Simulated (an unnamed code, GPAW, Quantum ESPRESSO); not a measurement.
## Monolayer MgTi2S4: surface electronic structure

Wanted: the bands by layer, the work function or ionisation potential, and valence spectra of monolayer MgTi2S4.

Calculated with the unnamed code, Quantum ESPRESSO 7.5 and GPAW 26.7.0; DFT, PBEsol, plane-wave PAW, default files, scalar-relativistic, in the first sound run; inputs show where later runs differ.

Most raw output is cut from this account.

### 1. Set-up

Symmetry: P-3m1, No. 164, trigonal system. Conventional cell: a = 3.428 Å, b = 3.428 Å, c = 12.807 Å, α = 90.00°, β = 90.00°, γ = 120.00°. Nearest to Ti lie 6 S at 2.42 to 2.59 Å. Nearest to S lie 3 Ti at 2.42 Å. S has 3 Mg at 2.55 Å and 3 Ti at 2.59 Å nearest. Mg has 6 S at 2.55 Å nearest. Farther neighbours and most contacts between anions are not listed.

### 2. The crystal that the slab is cut from

The crystal itself, as given and without relaxation, is the reference for what the surface changes.

input.yaml reads:

```yaml
crystal:
  lattice:
    - [3.428046753, 0.0, 0.0]
    - [-1.7140233765, 2.9687755734, 0.0]
    - [0.0, 0.0, 12.8073030001]
  atoms:
    - { symbol: Ti, position: [0.6666666667, 0.3333333333, 0.74435] }
    - { symbol: Ti, position: [0.3333333333, 0.6666666667, 0.25565] }
    - { symbol: S, position: [0.3333333333, 0.6666666667, 0.63572] }
    - { symbol: S, position: [0.6666666667, 0.3333333333, 0.36428] }
    - { symbol: S, position: [0.6666666667, 0.3333333333, 0.125083] }
    - { symbol: S, position: [0.3333333333, 0.6666666667, 0.874917] }
    - { symbol: Mg, position: [0.0, 0.0, 0.0] }
kpoints:
  mp_grid: { grid: [12, 12, 2] }
scf:
  occupations: { method: fermi_dirac, width: 0.05 }
  n_extra_bands: 4
hamiltonian:
  xc: pbesol
  pseudopotentials: { kind: paw }
output:
  forces: true
  stress: true
```

On the command line:

```console
dft run input.yaml --threads 8 --pin off --max-ram 14336MiB --backend cpu --events-out ev --progress --plain --runs-dir out
```

The job ended after 2.7 s (8 threads of Arm Neoverse N1, shared host; peak memory 0.62 GiB; 17 s of CPU time).

This step gave:

```
free energy             : -10408.7098 eV
energy at zero smearing : -10408.6780 eV
smearing term TS        : 0.06353 eV
Fermi energy            : 8.482 eV
symmetry operations     : 12
pressure                : -3.902 GPa
```

At this lattice the functional leaves a pressure of -3.9 GPa, which narrows the bands against the functional's own equilibrium.

The run ends at a pressure of -3.90 GPa, with forces up to 0.40 eV/Å.

### 3. Relaxing the atoms

System of this step: MgTi2S4. The cell holds 7 atoms: 4 S, 2 Ti and 1 Mg. Its edges and angles: a = 3.428 Å, b = 3.428 Å, c = 24.331 Å, α = 90.0°, β = 90.0°, γ = 120.0°. It derives from MgTi2S4. How the cell was made: sheets cut from a layered crystal; 1 sheet. Regions: L1, 1 atom (1 S); L2, 1 atom (1 Ti); L3, 1 atom (1 S); mid, 1 atom (1 Mg); rest, 3 atoms (2 S and 1 Ti). Vacuum lies along c.

The cut or typed positions aren't at rest, and spectra shift with geometry, so the relaxation comes first. A dispersion term is on.

input.yaml reads:

```yaml
crystal:
  lattice:
    - [3.428046753, 0.0, 0.0]
    - [-1.714023376, 2.968775573, 0.0]
    - [0.0, 0.0, 24.3308886738]
  atoms:
    - { symbol: S, position: [0.666666667, 0.333333333, 0.691749853] }
    - { symbol: Ti, position: [0.333333333, 0.666666667, 0.63456915] }
    - { symbol: S, position: [0.666666667, 0.333333333, 0.56584124] }
    - { symbol: Mg, position: [0.0, 0.0, 0.5] }
    - { symbol: S, position: [0.333333333, 0.666666667, 0.43415876] }
    - { symbol: Ti, position: [0.666666667, 0.333333333, 0.36543085] }
    - { symbol: S, position: [0.333333333, 0.666666667, 0.308250147] }
kpoints:
  mp_grid: { grid: [12, 12, 1] }
scf:
  occupations: { method: fermi_dirac, width: 0.05 }
  n_extra_bands: 8
hamiltonian:
  xc: pbesol
  pseudopotentials: { kind: paw }
  dispersion: d3bj
output:
  forces: true
  write_potential: true
  volumetric_format: []
relax:
  f_tol: 0.03
  max_steps: 45
```

It took 9.7 s on 8 threads; peak memory 0.89 GiB.

Relaxation path:

| step | energy less that of the first step (eV) | largest force component (eV/Å) |
| --- | --- | --- |
| 1 | 0.0000 | 0.5217 |
| 2 | -0.0573 | 0.2632 |
| 3 | -0.0688 | 0.0293 |
| 4 | -0.0688 | 0.0293 |

Forces are held to the 12 operations that the run works with; a distortion that breaks them can't arise in this run.

The atoms that moved most (Å):

| atom | dx | dy | dz | length |
| --- | --- | --- | --- | --- |
| S1 | 0.000 | 0.000 | -0.139 | 0.139 |
| S7 | 0.000 | 0.000 | 0.139 | 0.139 |
| Ti2 | 0.000 | 0.000 | -0.107 | 0.107 |
| Ti6 | 0.000 | 0.000 | 0.107 | 0.107 |
| S3 | 0.000 | 0.000 | -0.040 | 0.040 |
| S5 | 0.000 | 0.000 | 0.040 | 0.040 |

This step gave:

| Item | Value |
| --- | --- |
| free energy | -10410.8331 eV |
| energy at zero smearing | -10410.8016 eV |
| smearing term TS | 0.06294 eV |
| Fermi energy | 1.708 eV |
| work function, upper face | 5.778 eV |
| work function, lower face | 5.778 eV |

The relaxation ends 9.8 meV an atom lower, with a largest force component of 0.029 eV/Å.

### 4. Bands by layer

The main run: bands along the zone's path, the projected DOS and the planar potential.

input.yaml reads:

```yaml
crystal:
  lattice:
    - [3.4280467527, -3.0e-10, 0.0]
    - [-1.7140233761, 2.9687755734, 0.0]
    - [0.0, 0.0, 24.3308886738]
  atoms:
    - { symbol: S, position: [0.6666666667, 0.3333333333, 0.6860336044] }
    - { symbol: Ti, position: [0.3333333333, 0.6666666667, 0.6301613784] }
    - { symbol: S, position: [0.6666666667, 0.3333333333, 0.5641785012] }
    - { symbol: Mg, position: [0.0, 0.0, 0.5] }
    - { symbol: S, position: [0.3333333333, 0.6666666667, 0.4358214988] }
    - { symbol: Ti, position: [0.6666666667, 0.3333333333, 0.3698386216] }
    - { symbol: S, position: [0.3333333333, 0.6666666667, 0.3139663956] }
kpoints:
  mp_grid: { grid: [12, 12, 1] }
scf:
  occupations: { method: fermi_dirac, width: 0.05 }
  n_extra_bands: 8
hamiltonian:
  xc: pbesol
  pseudopotentials: { kind: paw }
output:
  forces: true
  write_potential: true
  volumetric_format: []
  efg: { contact_densities: true }
  dos:
    projected: true
    de: 0.05
    e_range: [-30, 12]
    method: { smearing: { sigma: 0.15, scheme: gaussian } }
  eigenstates:
    kpoints:
      - [0.33333333, 0.33333333, 0.0]
      - [0.31666667, 0.31666667, 0.0]
      - [0.3, 0.3, 0.0]
      - [0.28333333, 0.28333333, 0.0]
      - [0.26666667, 0.26666667, 0.0]
      - [0.25, 0.25, 0.0]
      # [... 40 more points ...]
      - [0.36666667, 0.26666667, 0.0]
      - [0.35, 0.3, 0.0]
    e_range: [-8.0, 4.0]
    unfold:
      supercell_matrix: [[1, 0, 0], [0, 1, 0], [0, 0, 1]]
      layers:
        axis: 3
        edges: [0.149566, 0.40283, 0.411136, 0.588864, 0.597169, 0.850433]
```

It took 9.1 s on 8 threads; peak memory 0.92 GiB.

Numbers from this step:

```
free energy                                    : -10408.6939 eV
energy at zero smearing                        : -10408.6624 eV
zero of energy                                 : Fermi level
share of occupied states in no projected shell : 0.0152 of the occupied states in the window
DOS at the Fermi level                         : 7.394 states/eV/cell
```

A(k,E), total over k along the path and E. Zero: Fermi level.

Values in eV⁻¹, 12 rows by 16 columns, each cell a mean:
```
2.96 2.97 3.24 2.76 2.45 2.19 1.49 1.92 2.37 2.43 2.52 2.78 3.33 3.48 3.16 2.99
2.99 2.86 2.75 3.07 3.68 4.47 5.05 4.81 4.03 3.62 3.32 2.96 2.66 2.77 3.01 2.99
1.82 1.31 1.17 1.98 2.36 1.79 1.22 1.47 2.15 2.07 1.05 0.65 0.64 0.90 1.45 1.83
0.75 1.24 1.57 0.93 0.38 0.31 0.31 0.31 0.32 0.61 1.54 1.82 1.79 1.54 1.04 0.74
0.58 0.64 0.74 0.79 0.89 1.17 1.52 1.33 0.92 0.66 0.56 0.52 0.50 0.50 0.55 0.57
1.80 1.85 2.21 3.02 3.59 4.42 4.49 4.51 4.11 3.73 3.73 3.74 3.74 3.09 1.98 1.81
1.90 2.08 1.91 2.47 3.99 4.30 4.63 4.60 3.94 3.46 2.03 1.48 1.29 1.43 2.07 1.91
2.32 2.28 3.24 2.75 1.75 1.16 0.41 0.61 1.84 1.48 2.59 2.50 2.22 2.39 2.15 2.31
2.58 3.11 2.32 2.37 1.68 0.48 0.31 0.37 0.91 2.34 1.64 2.03 2.50 2.86 3.25 2.58
2.73 1.82 1.83 1.07 0.52 0.82 0.92 0.89 0.66 0.76 1.57 1.19 1.13 1.10 1.45 2.67
1.54 1.67 1.25 1.02 0.95 0.71 0.50 0.59 0.86 1.00 1.36 1.69 1.25 1.41 1.82 1.60
0.16 0.18 0.14 0.13 0.20 0.44 0.65 0.56 0.29 0.15 0.15 0.47 0.97 0.80 0.33 0.17
```
Columns: k along the path (Å⁻¹) from 0 to 2.89; rows upwards: E (eV) from -7.7 to 2.55.

A(k,E), top over k along the path and E. Zero: Fermi level.

Ten even steps from '0' (0.02 eV⁻¹) to '9' (2.45 eV⁻¹), each cell a mean:
```
654566555554345555544322345556
334554432211111122334689975433
566545667777777777666655567765
332222334678887643321100011233
321111235421112354210000001123
344445431000000012444333444443
001111000000000000012222211000
000000000000000000000000000000
000111111112221111000000000000
444444444579998654444444444444
111123566653234667777777752111
113554225546665553111111135311
554211353232223235311111101355
222235411100000111342111111222
654432001000000011014444433456
333321220000000001112233333333
011111111111111111111111112110
110000000000100000000111100001
000000000000000000000000000000
000000000000000000000000000000
000000000000000000000000000000
000000000000000000000000000000
```
Columns: k along the path (Å⁻¹) from 0 to 2.89; rows upwards: E (eV) from -7.7 to 2.55.

A(k,E), middle over k along the path and E. Zero: Fermi level.

Values in eV⁻¹, 12 rows by 16 columns, each cell a mean:
```
0.48 0.41 0.34 0.30 0.27 0.23 0.17 0.20 0.27 0.30 0.37 0.42 0.57 0.54 0.48 0.49
0.39 0.37 0.39 0.50 0.70 0.91 1.06 0.99 0.82 0.70 0.58 0.45 0.37 0.39 0.42 0.40
0.20 0.15 0.16 0.24 0.27 0.24 0.20 0.22 0.26 0.24 0.14 0.09 0.08 0.10 0.15 0.20
0.11 0.14 0.16 0.10 0.06 0.07 0.08 0.07 0.06 0.08 0.17 0.20 0.20 0.16 0.12 0.10
0.09 0.10 0.13 0.16 0.22 0.32 0.42 0.37 0.24 0.15 0.11 0.09 0.09 0.08 0.09 0.09
0.27 0.29 0.34 0.43 0.60 1.00 1.22 1.13 0.81 0.57 0.52 0.54 0.55 0.42 0.30 0.27
0.18 0.14 0.18 0.79 1.57 1.96 2.04 2.09 1.65 1.50 1.12 0.78 0.65 0.35 0.15 0.18
0.25 0.52 1.26 1.12 0.98 0.63 0.16 0.28 1.06 0.50 0.71 1.00 1.11 1.28 0.70 0.26
1.11 1.53 1.10 1.30 0.87 0.17 0.10 0.13 0.40 1.29 0.72 0.62 0.69 0.93 1.45 1.10
2.03 1.26 1.26 0.70 0.21 0.27 0.29 0.28 0.23 0.44 0.99 0.56 0.46 0.48 0.88 1.98
1.21 1.28 0.88 0.61 0.52 0.37 0.25 0.30 0.46 0.57 0.93 1.28 0.94 1.08 1.43 1.26
0.11 0.12 0.08 0.07 0.10 0.23 0.34 0.29 0.15 0.08 0.09 0.35 0.76 0.63 0.25 0.11
```
Columns: k along the path (Å⁻¹) from 0 to 2.89; rows upwards: E (eV) from -7.7 to 2.55.

Peaks of A(k,E) at the labelled points: for each region the eleven nearest the zero at most, each over 6 % of that point's highest, and the highest may be left out; weight and spread sum the levels within three half widths or 0.3 eV, so near peaks share levels. Peaks of the spectral function, the first 40 of 73 rows:

| point | weight on | E (eV) | A (1/eV) | weight near the peak | rms spread of levels (eV) |
| --- | --- | --- | --- | --- | --- |
| K | total | -6.26 | 2.835 | 3 | 0.19 |
| K | total | -5.86 | 5.103 | 4 | 0.243 |
| K | total | -4.62 | 4.851 | 2 | 0 |
| K | total | -4.16 | 4.876 | 2 | 0.002 |
| K | total | -3.28 | 4.513 | 2 | 0 |
| K | total | -1.88 | 4.378 | 2 | 0 |
| K | total | 0.08 | 2.782 | 2 | 0.141 |
| K | total | 0.32 | 2.849 | 2 | 0.141 |
| K | total | 1.18 | 4.936 | 3 | 0.136 |
| K | total | 1.44 | 3.399 | 3 | 0.136 |
| K | total | 2.22 | 5.241 | 3 | 0.095 |
| K | top | -6.24 | 0.194 | 0.209 | 0.177 |
| K | top | -5.86 | 0.419 | 0.287 | 0.228 |
| K | top | -4.6 | 1.136 | 1.41 | 0.208 |
| K | top | -4.16 | 2.267 | 0.993 | 0.002 |
| K | top | -3.28 | 2.043 | 0.915 | 0 |
| K | top | -1.88 | 1.82 | 0.833 | 0 |
| K | top | 0.08 | 1.163 | 0.865 | 0.141 |
| K | top | 0.32 | 1.264 | 0.865 | 0.141 |
| K | top | 1.18 | 2.178 | 1.246 | 0.128 |
| K | top | 2.22 | 2.14 | 1.218 | 0.094 |
| K | middle | -6.26 | 2.289 | 2.41 | 0.192 |
| K | middle | -5.86 | 3.963 | 3.183 | 0.244 |
| K | middle | -4.62 | 2.281 | 1.024 | 0 |
| K | middle | -3.28 | 0.411 | 0.166 | 0 |
| K | middle | -1.88 | 0.638 | 0.289 | 0 |
| K | middle | 0.06 | 0.394 | 0.231 | 0.132 |
| K | middle | 1.46 | 0.692 | 0.394 | 0.131 |
| K | middle | 2.22 | 0.857 | 0.5 | 0.096 |
| Γ | total | -6.94 | 2.167 | 1 | 0 |
| Γ | total | -5.38 | 2.202 | 1 | 0 |
| Γ | total | -2.84 | 8.531 | 5 | 0.089 |
| Γ | total | -1.84 | 9.589 | 5 | 0.059 |
| Γ | total | 1 | 6.162 | 6 | 0.148 |
| Γ | total | 1.26 | 8.821 | 6 | 0.148 |
| Γ | top | -6.94 | 0.421 | 0.191 | 0 |
| Γ | top | -5.38 | 0.712 | 0.325 | 0 |
| Γ | top | -2.86 | 2.096 | 1.274 | 0.097 |
| Γ | top | -1.86 | 3.451 | 1.801 | 0.057 |
| Γ | top | 0.98 | 2.48 | 2.314 | 0.15 |

The DOS has structure finer than the step of the table below, so its rows give means over 1 eV, whole bins alone (the curve runs from -17.0 to 2.27 eV). Peaks (eV: height): total -12.1: 6.36, -1.9: 9.93, 0.0: 7.99, 1.6: 11.6; S 3p -6.5: 3.65, -5.3: 3.84, -4.7: 4.92, -1.9: 7.36; Ti 3d -2.0: 2.17, 0.0: 6.21, 1.6: 9.58; S 3s -13.6: 4.27, -12.1: 5.46; Ti 4s -14.3: 0.314, -12.6: 0.247, -5.3: 0.246, -4.6: 0.223.

* holds the states left over by the projection beside any projected weight of its own, shared among the starred shells. DOS against E, zero at the Fermi level; means over each step; 7 of 8 lines; values in states/eV/cell:

| E (eV) | total | S 3p | Ti 3d | S 3s | Ti 4s | Ti 4p* | Mg 3s |
| --- | --- | --- | --- | --- | --- | --- | --- |
| -16 | 1.6e-4 | 0 | 0 | 8.7e-5 | 3.0e-5 | 0 | 3.7e-5 |
| -15 | 0.622 | 0.00938 | 0.00511 | 0.392 | 0.110 | 0.00201 | 0.103 |
| -14 | 2.92 | 0.0506 | 0.0915 | 2.41 | 0.246 | 0.0132 | 0.0939 |
| -13 | 1.43 | 0.0268 | 0.0494 | 1.20 | 0.114 | 0.00824 | 0.0187 |
| -12 | 3.03 | 0.0671 | 0.243 | 2.59 | 0.105 | 0.0168 | 0.00689 |
| -11 | 2.8e-5 | 0 | 0 | 2.4e-5 | 0 | 0 | 0 |
| -10 | 0 | 0 | 0 | 0 | 0 | 0 | 0 |
| -9 | 0 | 0 | 0 | 0 | 0 | 0 | 0 |
| -8 | 0 | 0 | 0 | 0 | 0 | 0 | 4.6e-7 |
| -7 | 1.48 | 1.10 | 0.0972 | 0.0534 | 0.0615 | 0.0116 | 0.148 |
| -6 | 2.11 | 1.67 | 0.166 | 0.0558 | 0.0862 | 0.0264 | 0.0966 |
| -5 | 4.45 | 3.46 | 0.559 | 0.156 | 0.177 | 0.0618 | 0.0137 |
| -4 | 4.90 | 3.92 | 0.650 | 0.0650 | 0.127 | 0.0837 | 0.0212 |
| -3 | 4.67 | 3.54 | 0.932 | 0.0305 | 0.0562 | 0.0631 | 0.0220 |
| -2 | 6.37 | 4.60 | 1.48 | 0.0941 | 0.0318 | 0.0905 | 0.0310 |
| -1 | 0.0249 | 0.0182 | 0.00572 | 1.3e-4 | 1.4e-4 | 4.8e-4 | 1.3e-5 |
| 0 | 3.49 | 0.513 | 2.69 | 0.0223 | 0.0336 | 0.143 | 0.0219 |
| 1 | 4.39 | 0.500 | 3.36 | 0.0897 | 0.0294 | 0.147 | 0.196 |

This run's widths, added to any smearing of the DOS itself: Gaussian 0.2 eV, Lorentzian 0.05 eV plus 0.05 an eV of depth. The intensity by binding energy, zero at the Fermi level; values in % of the maximum within 13 eV:

| binding energy (eV) | 21.2 eV | 100 eV | 1486.7 eV | 5414.7 eV |
| --- | --- | --- | --- | --- |
| -1 | 0.704 | 0.789 | 0.513 | 0.274 |
| 0 | 42.6 | 70.0 | 12.1 | 3.25 |
| 1 | 3.37 | 3.35 | 1.99 | 0.768 |
| 2 | 98.9 | 94.8 | 53.4 | 17.0 |
| 3 | 61.4 | 54.6 | 33.1 | 9.75 |
| 4 | 58.8 | 48.3 | 34.7 | 11.5 |
| 5 | 43.8 | 35.6 | 30.5 | 13.2 |
| 6 | 21.2 | 15.7 | 15.5 | 6.69 |
| 7 | 13.1 | 9.90 | 11.2 | 5.67 |
| 8 | 1.58 | 1.56 | 2.42 | 1.78 |
| 9 | 0.700 | 1.13 | 2.57 | 2.30 |
| 10 | 0.417 | 1.47 | 4.32 | 4.18 |
| 11 | 0.282 | 3.69 | 12.1 | 12.0 |
| 12 | - | 27.2 | 89.8 | 89.7 |
| 13 | - | 15.0 | 57.2 | 57.7 |
| 14 | - | 16.4 | 71.5 | 72.7 |
| 15 | - | 5.28 | 23.4 | 23.7 |
| 16 | - | 1.40 | 5.75 | 5.81 |
| 17 | - | 0.671 | 2.60 | 2.61 |

Maxima picked by a test of local sharpness, so broad peaks and shoulders can be missing; peaks within 0.45 eV of a curve's cut are left out. Valence peaks, by row:

| photon energy (eV) | binding energy (eV) | height (% of the maximum within 13 eV) | main shell | its share (%) |
| --- | --- | --- | --- | --- |
| 21.2 | 6.45 | 32.45 | S 3p | 89.17 |
| 21.2 | 4.6 | 57.69 | S 3p | 85.36 |
| 21.2 | 4.05 | 58.86 | S 3p | 85.87 |
| 21.2 | 3.9 | 58.86 | S 3p | 85.62 |
| 21.2 | 3.05 | 61.85 | S 3p | 80.28 |
| 21.2 | 2 | 100 | S 3p | 76.72 |
| 21.2 | 0.1 | 60.92 | Ti 3d | 81.71 |
| 100 | 13.7 | 19.07 | S 3s | 85.19 |
| 100 | 12.15 | 29.92 | S 3s | 80.86 |
| 100 | 6.45 | 24.14 | S 3p | 69.73 |
| 100 | 4.6 | 47.29 | S 3p | 64.46 |
| 100 | 4.1 | 48.47 | S 3p | 66.99 |
| 100 | 3 | 54.74 | S 3p | 57.58 |
| 100 | 2 | 95.89 | S 3p | 53.72 |
| 100 | 0.1 | 100 | Ti 3d | 91.89 |
| 1487 | 13.7 | 81.86 | S 3s | 97.1 |
| 1487 | 12.2 | 100 | S 3s | 97.67 |
| 1487 | 6.45 | 24.85 | S 3p | 68.61 |
| 1487 | 4.65 | 37.53 | S 3p | 75.52 |
| 1487 | 3.1 | 33.75 | S 3p | 84.62 |
| 1487 | 1.95 | 54.28 | S 3p | 79.88 |
| 1487 | 0.1 | 17.3 | Ti 3d | 49.89 |
| 5415 | 13.7 | 83.08 | S 3s | 97.3 |
| 5415 | 12.2 | 100 | S 3s | 98.21 |
| 5415 | 6.5 | 11.37 | S 3s | 41.14 |
| 5415 | 4.7 | 14.93 | S 3p | 43.63 |
| 5415 | 3.1 | 10.08 | S 3p | 65.99 |
| 5415 | 1.95 | 17.44 | S 3p | 57.66 |
| 5415 | 0.1 | 4.562 | S 3p | 30.99 |

From the Fermi level. The planar mean, electrostatic potential by z:

| z (Å) | planar mean, electrostatic potential (eV) |
| --- | --- |
| 0.0 | 5.78 |
| 0.5 | 5.78 |
| 1.0 | 5.78 |
| 1.5 | 5.78 |
| 2.0 | 5.78 |
| 2.5 | 5.78 |
| 3.0 | 5.78 |
| 3.5 | 5.78 |
| 4.0 | 5.78 |
| 4.5 | 5.78 |
| 5.0 | 5.77 |
| 5.5 | 5.73 |
| 6.0 | 5.53 |
| 6.5 | 4.56 |
| 7.0 | -0.228 |
| 7.5 | -5.83 |
| 8.0 | -6.88 |
| 8.5 | -7.21 |
| 9.0 | -9.16 |
| 9.5 | -6.74 |
| 10.0 | -5.04 |
| 10.5 | -7.46 |
| 11.0 | -6.58 |
| 11.5 | -3.88 |
| 12.0 | -9.73 |
| 12.5 | -7.65 |
| 13.0 | -4.02 |
| 13.5 | -7.33 |
| 14.0 | -7.09 |
| 14.5 | -4.57 |
| 15.0 | -8.10 |
| 15.5 | -8.85 |
| 16.0 | -6.74 |
| 16.5 | -6.84 |
| 17.0 | -4.69 |
| 17.5 | 2.15 |
| 18.0 | 5.07 |
| 18.5 | 5.64 |
| 19.0 | 5.75 |
| 19.5 | 5.77 |
| 20.0 | 5.78 |
| 20.5 | 5.78 |
| 21.0 | 5.78 |
| 21.5 | 5.78 |
| 22.0 | 5.78 |
| 22.5 | 5.78 |
| 23.0 | 5.78 |
| 23.5 | 5.78 |
| 24.0 | 5.78 |

The intensity has structure finer than the step of the table below, so its rows give means over 0.5 eV, whole bins alone (the curve runs from -17.0 to 1.38 eV). Peaks (eV: height): S K-beta -2.23: 99.9; S K-beta, E along x -3.62: 118; S K-beta, E along y -3.62: 118; S K-beta, E along z -4.92: 99.7, -1.93: 141; S L2,3 -13.72: 84.1, -12.22: 99.9.

Shapes are the site's partial DOS without matrix elements, which overweights lines from ligand s bands. Intensity against emission energy less the core level's binding energy, zero at the Fermi level; means over each step; values in % of the unpolarised maximum:

| emission energy less the core level's binding energy (eV) | S K-beta | S K-beta, E along x | S K-beta, E along y | S K-beta, E along z | S L2,3 | Ti L-alpha | Mg L2,3 |
| --- | --- | --- | --- | --- | --- | --- | --- |
| -16.5 | 0.504 | 0.477 | 0.477 | 0.556 | 4.01 | 0.339 | 3.36 |
| -16.0 | 0.587 | 0.548 | 0.548 | 0.663 | 6.44 | 0.455 | 6.76 |
| -15.5 | 0.718 | 0.657 | 0.657 | 0.838 | 12.3 | 0.676 | 17.1 |
| -15.0 | 0.928 | 0.832 | 0.832 | 1.12 | 25.5 | 1.15 | 34.9 |
| -14.5 | 1.21 | 1.06 | 1.06 | 1.51 | 48.0 | 2.14 | 42.2 |
| -14.0 | 1.46 | 1.24 | 1.24 | 1.92 | 74.7 | 3.65 | 34.5 |
| -13.5 | 1.59 | 1.29 | 1.29 | 2.18 | 78.7 | 4.43 | 20.8 |
| -13.0 | 1.75 | 1.39 | 1.39 | 2.48 | 68.8 | 4.87 | 12.7 |
| -12.5 | 2.05 | 1.57 | 1.57 | 3.02 | 89.5 | 7.60 | 9.49 |
| -12.0 | 2.10 | 1.60 | 1.60 | 3.11 | 86.9 | 8.53 | 5.40 |
| -11.5 | 1.87 | 1.55 | 1.55 | 2.51 | 39.8 | 4.65 | 2.71 |
| -11.0 | 1.79 | 1.63 | 1.63 | 2.12 | 14.7 | 2.03 | 1.73 |
| -10.5 | 1.95 | 1.86 | 1.86 | 2.14 | 7.39 | 1.20 | 1.38 |
| -10.0 | 2.28 | 2.21 | 2.21 | 2.42 | 4.59 | 0.927 | 1.27 |
| -9.5 | 2.81 | 2.75 | 2.75 | 2.93 | 3.20 | 0.853 | 1.33 |
| -9.0 | 3.64 | 3.57 | 3.57 | 3.77 | 2.39 | 0.894 | 1.59 |
| -8.5 | 5.05 | 4.96 | 4.96 | 5.23 | 1.90 | 1.05 | 2.25 |
| -8.0 | 7.81 | 7.67 | 7.67 | 8.10 | 1.63 | 1.43 | 4.17 |
| -7.5 | 14.4 | 14.1 | 14.1 | 15.0 | 1.75 | 2.55 | 13.9 |
| -7.0 | 28.8 | 28.1 | 28.1 | 30.3 | 3.09 | 6.12 | 56.9 |
| -6.5 | 43.7 | 42.8 | 42.8 | 45.6 | 4.42 | 10.7 | 91.2 |
| -6.0 | 47.9 | 46.3 | 46.3 | 51.2 | 3.41 | 11.3 | 38.5 |
| -5.5 | 58.1 | 50.7 | 50.7 | 72.8 | 4.67 | 17.0 | 11.2 |
| -5.0 | 75.2 | 64.5 | 64.5 | 96.5 | 6.49 | 26.8 | 8.38 |
| -4.5 | 87.8 | 89.8 | 89.8 | 84.0 | 5.40 | 33.2 | 12.0 |
| -4.0 | 92.3 | 112 | 112 | 52.6 | 3.54 | 36.1 | 9.94 |
| -3.5 | 92.1 | 117 | 117 | 41.5 | 2.61 | 42.0 | 9.05 |
| -3.0 | 91.7 | 112 | 112 | 50.7 | 2.09 | 51.9 | 11.5 |
| -2.5 | 95.7 | 100 | 100 | 86.7 | 2.65 | 69.2 | 13.3 |
| -2.0 | 93.3 | 73.5 | 73.5 | 133 | 4.80 | 74.1 | 16.0 |
| -1.5 | 54.2 | 35.3 | 35.3 | 91.8 | 2.13 | 32.0 | 4.20 |
| -1.0 | 22.4 | 15.7 | 15.7 | 35.4 | 0.494 | 13.3 | 0.753 |
| -0.5 | 14.2 | 10.2 | 10.2 | 21.4 | 0.560 | 49.3 | 3.75 |
| 0.0 | 11.6 | 7.93 | 7.93 | 17.5 | 0.773 | 81.4 | 8.28 |
| 0.5 | 6.52 | 4.96 | 4.96 | 8.89 | 0.297 | 18.6 | 1.07 |
| 1.0 | 3.96 | 3.37 | 3.37 | 4.91 | 0.211 | 3.78 | 0.224 |

[end of part 1 of 3]

[Logs are printed without paths, hosts, clocks, repeated set-up lines and the standing remarks that a program may print on its own settings, such as how far it seeks lower states.]

[Hosts, paths, dates, database ids (printed as entryN), source tags and the programs' standing remarks are cut or masked in the printed files.]

[Maps of the electrostatic potential energy from the unnamed code leave out the sawtooth potential of an applied field or a dipole correction, so their vacuum need not be flat; work functions include it.]
